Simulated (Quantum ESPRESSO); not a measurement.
# Magnetic state of NaFeAs from several starts, part 2 of 3

Aim: find out which collinear order of NaFeAs costs least.

Quantum ESPRESSO 7.5; PBE; plane waves with GBRV 1.5 PBE potentials, no spin-orbit coupling.

So far, absolute magnetization (μB): step 2 (start 1: ferro ++) 5.42.

## (3) Run 2, typed as antiferro +−

The input, pw.in:

```
&CONTROL
  calculation = 'scf'
  prefix = 'pwscf'
  outdir = './tmp'
  pseudo_dir = './pseudo'
  disk_io = 'nowf'
/
&SYSTEM
  ibrav = 0
  celldm(1) = 8
  nat = 6
  ntyp = 4
  ecutwfc = 40
  ecutrho = 280
  nbnd = 40
  occupations = 'smearing'
  smearing = 'fd'
  degauss = 0.00367493
  nspin = 2
  starting_magnetization(1) = 0
  starting_magnetization(2) = 0.175
  starting_magnetization(3) = -0.175
  starting_magnetization(4) = 0
/
&ELECTRONS
  conv_thr = 1.2d-08
  electron_maxstep = 150
  mixing_beta = 0.3
/
ATOMIC_SPECIES
Na     22.9898 na_pbe_v1.5.uspp.F.UPF
Fe1    55.8450 fe_pbe_v1.5.uspp.F.UPF
Fe2    55.8450 fe_pbe_v1.5.uspp.F.UPF
As     74.9216 as_pbe_v1.uspp.F.UPF
CELL_PARAMETERS alat
   0.9157536549487    0.0000000000000    0.0000000000000
   0.0000000000000    0.9157536549487    0.0000000000000
   0.0000000000000    0.0000000000000    1.7296111017104
ATOMIC_POSITIONS crystal
Na      0.0000000000    0.5000000000    0.3571843000
Na      0.5000000000    0.0000000000    0.6428157000
Fe1     0.0000000000    0.0000000000    0.0000000000
Fe2     0.5000000000    0.5000000000    0.0000000000
As      0.5000000000    0.0000000000    0.2137191700
As      0.0000000000    0.5000000000    0.7862808300
K_POINTS automatic
8 8 4 0 0 0
```

The run is started by

```
$ OMP_NUM_THREADS=1 mpirun -n 4 pw.x -nk 4 -in pw.in > pw.out
```

The program printed:

```text
[banner, memory and clock lines left out]
Program PWSCF v.7.5 starts

     Message from routine setup:
     using ibrav=0 with symmetry is DISCOURAGED, use correct ibrav instead

     bravais-lattice index     =            0
     lattice parameter (alat)  =       8.0000  a.u.
     unit-cell volume          =     742.6356 (a.u.)^3
     number of atoms/cell      =            6
     number of atomic types    =            4
     number of electrons       =        60.00
     number of Kohn-Sham states=           40
     kinetic-energy cutoff     =      40.0000  Ry
     charge density cutoff     =     280.0000  Ry
     scf convergence threshold =      1.2E-08
     mixing beta               =       0.3000
     number of iterations used =            8  plain     mixing
     Exchange-correlation= SLA  PW   PBE  PBE
                           (   1   4   3   4   0   0   0)

     celldm(1)=   8.000000  celldm(2)=   0.000000  celldm(3)=   0.000000
     celldm(4)=   0.000000  celldm(5)=   0.000000  celldm(6)=   0.000000

     crystal axes: (cart. coord. in units of alat)
               a(1) = (   0.915754   0.000000   0.000000 )
               a(2) = (   0.000000   0.915754   0.000000 )
               a(3) = (   0.000000   0.000000   1.729611 )

     reciprocal axes: (cart. coord. in units 2 pi/alat)
               b(1) = (  1.091997  0.000000  0.000000 )
               b(2) = (  0.000000  1.091997  0.000000 )
               b(3) = (  0.000000  0.000000  0.578165 )

     PseudoPot. # 1 for Na read from file:
     na_pbe_v1.5.uspp.F.UPF
     Pseudo is Ultrasoft, Zval =  9.0

     PseudoPot. # 2 for Fe read from file:
     fe_pbe_v1.5.uspp.F.UPF
     Pseudo is Ultrasoft + core correction, Zval = 16.0

     PseudoPot. # 3 for Fe read from file:
     fe_pbe_v1.5.uspp.F.UPF
     Pseudo is Ultrasoft + core correction, Zval = 16.0

     PseudoPot. # 4 for As read from file:
     as_pbe_v1.uspp.F.UPF
     Pseudo is Ultrasoft + core correction, Zval =  5.0

     atomic species   valence    mass     pseudopotential
     Na                9.00    22.98980     Na( 1.00)
     Fe1              16.00    55.84500     Fe( 1.00)
     Fe2              16.00    55.84500     Fe( 1.00)
     As                5.00    74.92160     As( 1.00)

     Starting magnetic structure
     atomic species   magnetization
     Na              0.000
     Fe1             0.175
     Fe2            -0.175
     As              0.000

      8 Sym. Ops. (no inversion) found

   Cartesian axes

     site n.     atom                  positions (alat units)
         1        Na     tau(   1) = (   0.0000000   0.4578768   0.6177899  )
         2        Na     tau(   2) = (   0.4578768   0.0000000   1.1118212  )
         3        Fe1    tau(   3) = (   0.0000000   0.0000000   0.0000000  )
         4        Fe2    tau(   4) = (   0.4578768   0.4578768   0.0000000  )
         5        As     tau(   5) = (   0.4578768   0.0000000   0.3696510  )
         6        As     tau(   6) = (   0.0000000   0.4578768   1.3599601  )

     number of k points=    45  Fermi-Dirac smearing, width (Ry)=  0.0037
                       cart. coord. in units 2pi/alat
        k(    1) = (   0.0000000   0.0000000   0.0000000), wk =   0.0039062
        k(    2) = (   0.0000000   0.0000000   0.1445412), wk =   0.0078125
        k(    3) = (   0.0000000   0.0000000  -0.2890823), wk =   0.0039062
        k(    4) = (   0.0000000   0.1364996   0.0000000), wk =   0.0156250
        k(    5) = (   0.0000000   0.1364996   0.1445412), wk =   0.0312500
        [... 40 further k-points ...]

     Dense  grid:    58881 G-vectors     FFT dimensions: (  40,  40,  75)

     Smooth grid:    25375 G-vectors     FFT dimensions: (  30,  30,  60)

     Check: negative core charge=   -0.000017
     Generating pointlists ...
     new r_m :   0.2860 (alat units)  2.2884 (a.u.) for type    1
     new r_m :   0.2427 (alat units)  1.9419 (a.u.) for type    2
     new r_m :   0.2427 (alat units)  1.9419 (a.u.) for type    3
     new r_m :   0.2427 (alat units)  1.9419 (a.u.) for type    4

     Initial potential from superposition of free atoms

     starting charge      57.9869, renormalised to      60.0000
     Starting wfcs are   44 randomized atomic wfcs

     Self-consistent Calculation

     iteration #  1     ecut=    40.00 Ry     beta= 0.30
     Davidson diagonalization with overlap
     ethr =  1.00E-02,  avg # of iterations =  3.0

     total energy              =    -770.12426488 Ry
     estimated scf accuracy    <       6.51730015 Ry

     total magnetization       =    -0.00 Bohr mag/cell
     absolute magnetization    =     2.82 Bohr mag/cell

     iteration #  2     ecut=    40.00 Ry     beta= 0.30
     Davidson diagonalization with overlap
     ethr =  1.00E-02,  avg # of iterations =  3.4

     total energy              =    -769.48723563 Ry
     estimated scf accuracy    <      28.89579275 Ry

     total magnetization       =    -0.00 Bohr mag/cell
     absolute magnetization    =     2.82 Bohr mag/cell

     [... further iterations left out ...]

     iteration # 17     ecut=    40.00 Ry     beta= 0.30
     Davidson diagonalization with overlap
     ethr =  1.29E-10,  avg # of iterations =  2.1

     total energy              =    -772.03991629 Ry
     estimated scf accuracy    <       0.00000002 Ry

     total magnetization       =    -0.00 Bohr mag/cell
     absolute magnetization    =     5.15 Bohr mag/cell

     iteration # 18     ecut=    40.00 Ry     beta= 0.30
     Davidson diagonalization with overlap
     ethr =  3.47E-11,  avg # of iterations =  2.2

     Magnetic moment per site  (integrated on atomic sphere of radius R)
     atom   1 (R=0.286)  charge=  8.2732  magn=  0.0000
     atom   2 (R=0.286)  charge=  8.2732  magn=  0.0000
     atom   3 (R=0.243)  charge= 14.3594  magn=  2.3188
     atom   4 (R=0.243)  charge= 14.3594  magn= -2.3189
     atom   5 (R=0.243)  charge=  2.8237  magn=  0.0000
     atom   6 (R=0.243)  charge=  2.8237  magn=  0.0000

     End of self-consistent calculation

     [... lines left out ...]
     the Fermi energy is     8.3338 ev

!    total energy              =    -772.03991631 Ry
     estimated scf accuracy    <          6.7E-09 Ry
     smearing contrib. (-TS)   =      -0.00280368 Ry
     internal energy E=F+TS    =    -772.03711262 Ry

     The total energy is F=E-TS. E is the sum of the following terms:
     one-electron contribution =    -620.13416928 Ry
     hartree contribution      =     328.61377083 Ry
     xc contribution           =    -150.42382644 Ry
     ewald contribution        =    -330.09288774 Ry

     total magnetization       =    -0.00 Bohr mag/cell
     absolute magnetization    =     5.15 Bohr mag/cell

     convergence has been achieved in  18 iterations
```

Wall time 34 s (4 MPI ranks of AMD EPYC 9R45, shared host); peak memory 0.81 GiB; 2.3 min of CPU time.

Spin moment in the atom's sphere by atom:

| atom | spin moment in the atom's sphere (μB) |
| --- | --- |
| Na1 | 0.00 |
| Na2 | 0.00 |
| Fe3 | 2.32 |
| Fe4 | -2.32 |
| As5 | 0.00 |
| As6 | 0.00 |

This step gave:

| Item | Value |
| --- | --- |
| smearing term TS | 0.03815 eV |
| magnetization | 0 μB |
| absolute magnetization | 5.152 μB |
| final state | antiferromagnetic |

Spin density in the ac plane at fractional y = 0.000, with atoms of Na and Fe and As within 0.2 Å of it.

Values in e/Å³, 24 rows by 14 columns, each cell a mean:
```
3.6 2.4 0.7 0.2 0.1 0.0 0.0 0.0 0.0 0.0 0.1 0.3 1.2 2.9
0.8 0.6 0.3 0.1 0.0 0.0 0.0 0.0 0.0 0.0 0.1 0.1 0.4 0.7
0.1 0.1 0.1 0.0 0.0 0.0 0.0 0.0 0.0 0.0 0.0 0.1 0.1 0.1
0.0 0.0 0.0 0.0 0.0 0.0 0.0 0.0 0.0 0.0 0.0 0.0 0.0 0.0
0.0 0.0 0.0 0.0 0.0 0.0 0.0 0.0 0.0 0.0 0.0 0.0 0.0 0.0
0.0 0.0 0.0 0.0 0.0 0.0 0.0 0.0 0.0 0.0 0.0 0.0 0.0 0.0
0.0 0.0 0.0 0.0 0.0 0.0 0.0 0.0 0.0 0.0 0.0 0.0 0.0 0.0
0.0 0.0 0.0 0.0 0.0 0.0 0.0 0.0 0.0 0.0 0.0 0.0 0.0 0.0
0.0 0.0 0.0 0.0 0.0 0.0 0.0 0.0 0.0 0.0 0.0 0.0 0.0 0.0
0.0 0.0 0.0 0.0 0.0 0.0 0.0 0.0 0.0 0.0 0.0 0.0 0.0 0.0
0.0 0.0 0.0 0.0 0.0 0.0 0.0 0.0 0.0 0.0 0.0 0.0 0.0 0.0
0.0 0.0 0.0 0.0 0.0 0.0 0.0 0.0 0.0 0.0 0.0 0.0 0.0 0.0
0.0 0.0 0.0 0.0 0.0 0.0 0.0 0.0 0.0 0.0 0.0 0.0 0.0 0.0
0.0 0.0 0.0 0.0 0.0 0.0 0.0 0.0 0.0 0.0 0.0 0.0 0.0 0.0
0.0 0.0 0.0 0.0 0.0 0.0 0.0 0.0 0.0 0.0 0.0 0.0 0.0 0.0
0.0 0.0 0.0 0.0 0.0 0.0 0.0 0.0 0.0 0.0 0.0 0.0 0.0 0.0
0.0 0.0 0.0 0.0 0.0 0.0 0.0 0.0 0.0 0.0 0.0 0.0 0.0 0.0
0.0 0.0 0.0 0.0 0.0 0.0 0.0 0.0 0.0 0.0 0.0 0.0 0.0 0.0
0.0 0.0 0.0 0.0 0.0 0.0 0.0 0.0 0.0 0.0 0.0 0.0 0.0 0.0
0.0 0.0 0.0 0.0 0.0 0.0 0.0 0.0 0.0 0.0 0.0 0.0 0.0 0.0
0.0 0.0 0.0 0.0 0.0 0.0 0.0 0.0 0.0 0.0 0.0 0.0 0.0 0.0
0.2 0.2 0.1 0.0 0.0 0.0 0.0 0.0 0.0 0.0 0.0 0.0 0.1 0.2
1.5 1.1 0.4 0.1 0.0 0.0 0.0 0.0 0.0 0.0 0.0 0.1 0.6 1.3
4.5 3.2 0.8 0.2 0.0 0.0 0.0 0.0 0.0 0.0 0.1 0.3 1.5 3.8
```
Columns run along a (3.9 Å), rows up along c (7.3 Å). Atoms in or near the plane, at fractional coordinates: Na at (0.50, 0.64), Fe at (0.00, 0.00), As at (0.50, 0.21).

Valence density in the ac plane at fractional y = 0.000, with atoms of Na and Fe and As within 0.2 Å of it. It is the smooth field of the valence electrons, not physical close to the nuclei.

Values in e/Å³, 24 rows by 14 columns, each cell a mean:
```
22 16  4  1  0  0  0  0  0  0  0  1  6 19
 8  5  1  0  0  0  0  0  0  0  0  0  2  6
 1  1  0  0  0  0  0  0  0  0  0  0  0  1
 0  0  0  0  0  0  0  0  0  0  0  0  0  0
 0  0  0  0  0  0  0  0  0  0  0  0  0  0
 0  0  0  0  0  0  0  0  0  0  0  0  0  0
 0  0  0  0  0  1  1  2  1  0  0  0  0  0
 0  0  0  0  0  2 10 16  8  1  0  0  0  0
 0  0  0  0  0  4 19 31 14  2  0  0  0  0
 0  0  0  0  0  2  8 13  6  1  0  0  0  0
 0  0  0  0  0  0  1  1  1  0  0  0  0  0
 0  0  0  0  0  0  0  0  0  0  0  0  0  0
 0  0  0  0  0  0  0  0  0  0  0  0  0  0
 0  0  0  0  0  0  0  0  0  0  0  0  0  0
 0  0  0  0  0  0  0  0  0  0  0  0  0  0
 0  0  0  0  0  0  0  0  0  0  0  0  0  0
 0  0  0  0  0  1  1  1  1  1  0  0  0  0
 0  0  0  0  0  0  0  0  0  1  0  0  0  0
 0  0  0  0  1  0  1  2  1  0  1  0  0  0
 0  0  0  0  1  0  0  1  0  0  1  0  0  0
 0  0  0  0  1  1  0  0  0  1  0  0  0  0
 2  1  1  0  0  0  1  1  1  0  0  0  1  2
14  8  2  1  0  0  0  0  0  0  0  1  3 10
21 18  4  1  0  0  0  0  0  0  0  1  8 21
```
Columns run along a (3.9 Å), rows up along c (7.3 Å). Atoms in or near the plane, at fractional coordinates: Na at (0.50, 0.64), Fe at (0.00, 0.00), As at (0.50, 0.21).

## (4) Run 3, typed as antiferro q=(1/2,1/2,0) +−+−

The cell is doubled to 12 atoms to hold this order. The wavevector q is in fractions of the reciprocal vectors of the crystal's primitive cell, as the cells of these inputs are built from it; moments change sign between cells as cos(2π q·R).

The input, pw.in:

```
&CONTROL
  calculation = 'scf'
  prefix = 'pwscf'
  outdir = './tmp'
  pseudo_dir = './pseudo'
  disk_io = 'nowf'
/
&SYSTEM
  ibrav = 0
  celldm(1) = 8
  nat = 12
  ntyp = 4
  ecutwfc = 40
  ecutrho = 280
  nbnd = 76
  occupations = 'smearing'
  smearing = 'fd'
  degauss = 0.00367493
  nspin = 2
  starting_magnetization(1) = 0
  starting_magnetization(2) = 0.175
  starting_magnetization(3) = -0.175
  starting_magnetization(4) = 0
/
&ELECTRONS
  conv_thr = 2.4d-08
  electron_maxstep = 150
  mixing_beta = 0.3
/
ATOMIC_SPECIES
Na     22.9898 na_pbe_v1.5.uspp.F.UPF
Fe1    55.8450 fe_pbe_v1.5.uspp.F.UPF
Fe2    55.8450 fe_pbe_v1.5.uspp.F.UPF
As     74.9216 as_pbe_v1.uspp.F.UPF
CELL_PARAMETERS alat
   1.8315073098975    0.0000000000000    0.0000000000000
   0.9157536549487    0.9157536549487    0.0000000000000
   0.0000000000000    0.0000000000000    1.7296111017104
ATOMIC_POSITIONS crystal
Na      0.7500000000    0.5000000000    0.3571843000
Na      0.2500000000    0.5000000000    0.3571843000
Na      0.2500000000    0.0000000000    0.6428157000
Na      0.7500000000    0.0000000000    0.6428157000
Fe1     0.0000000000    0.0000000000    0.0000000000
Fe2     0.5000000000    0.0000000000    0.0000000000
Fe1     0.0000000000    0.5000000000    0.0000000000
Fe2     0.5000000000    0.5000000000    0.0000000000
As      0.2500000000    0.0000000000    0.2137191700
As      0.7500000000    0.0000000000    0.2137191700
As      0.7500000000    0.5000000000    0.7862808300
As      0.2500000000    0.5000000000    0.7862808300
K_POINTS automatic
4 8 4 0 0 0
```

The program printed:

```text
     [... lines left out ...]
Program PWSCF v.7.5 starts
     [... lines left out ...]
     number of atoms/cell      =           12
     [... lines left out ...]
     number of electrons       =       120.00
     number of Kohn-Sham states=           76
     kinetic-energy cutoff     =      40.0000  Ry
     charge density cutoff     =     280.0000  Ry
     scf convergence threshold =      2.4E-08
     [... lines left out ...]
      8 Sym. Ops., with inversion, found ( 4 have fractional translation)
     [... lines left out ...]
     number of k points=    39  Fermi-Dirac smearing, width (Ry)=  0.0037
     [... lines left out ...]
     iteration # 20     ecut=    40.00 Ry     beta= 0.30
     [... lines left out ...]
     Magnetic moment per site  (integrated on atomic sphere of radius R)
     atom   1 (R=0.286)  charge=  8.2730  magn= -0.0000
     atom   2 (R=0.286)  charge=  8.2730  magn= -0.0000
     atom   3 (R=0.286)  charge=  8.2730  magn= -0.0000
     atom   4 (R=0.286)  charge=  8.2730  magn= -0.0000
     atom   5 (R=0.243)  charge= 14.3523  magn=  2.4235
     atom   6 (R=0.243)  charge= 14.3523  magn= -2.4236
     atom   7 (R=0.243)  charge= 14.3523  magn=  2.4235
     atom   8 (R=0.243)  charge= 14.3523  magn= -2.4236
     atom   9 (R=0.243)  charge=  2.8263  magn=  0.0000
     atom  10 (R=0.243)  charge=  2.8263  magn=  0.0000
     atom  11 (R=0.243)  charge=  2.8263  magn=  0.0000
     atom  12 (R=0.243)  charge=  2.8263  magn=  0.0000
     [... lines left out ...]
     the Fermi energy is     8.2477 ev
!    total energy              =   -1544.09543489 Ry
     estimated scf accuracy    <          6.2E-09 Ry
     smearing contrib. (-TS)   =      -0.00391861 Ry
     [... lines left out ...]
     total magnetization       =    -0.00 Bohr mag/cell
     absolute magnetization    =    10.80 Bohr mag/cell
     convergence has been achieved in  20 iterations
```

Elapsed: 3.1 min, on 4 MPI ranks; peak memory 1.6 GiB; 12 min of CPU time.

Spin moment in the atom's sphere by atom:

| atom | spin moment in the atom's sphere (μB) |
| --- | --- |
| Na1 | 0.00 |
| Na2 | 0.00 |
| Na3 | 0.00 |
| Na4 | 0.00 |
| Fe5 | 2.42 |
| Fe6 | -2.42 |
| Fe7 | 2.42 |
| Fe8 | -2.42 |
| As9 | 0.00 |
| As10 | 0.00 |
| As11 | 0.00 |
| As12 | 0.00 |

This step gave:

- smearing term TS: 0.05332 eV
- magnetization: 0 μB
- absolute magnetization: 10.80 μB
- final state: antiferromagnetic

(Continued in part 3 of 3.)

[Logs and program files are shortened in this print: banners, set-up blocks, solver, clock and traceback lines can be left out without a mark of their own.]

[Logs are printed without paths, hosts, clocks, repeated set-up lines and the standing remarks that a program may print on its own settings, such as how far it seeks lower states.]

[Hosts, paths, dates, database ids (printed as entryN), source tags and the programs' standing remarks are cut or masked in the printed files.]

[Where a cell is said to come from a database of computed structures, the database is the Materials Project.]
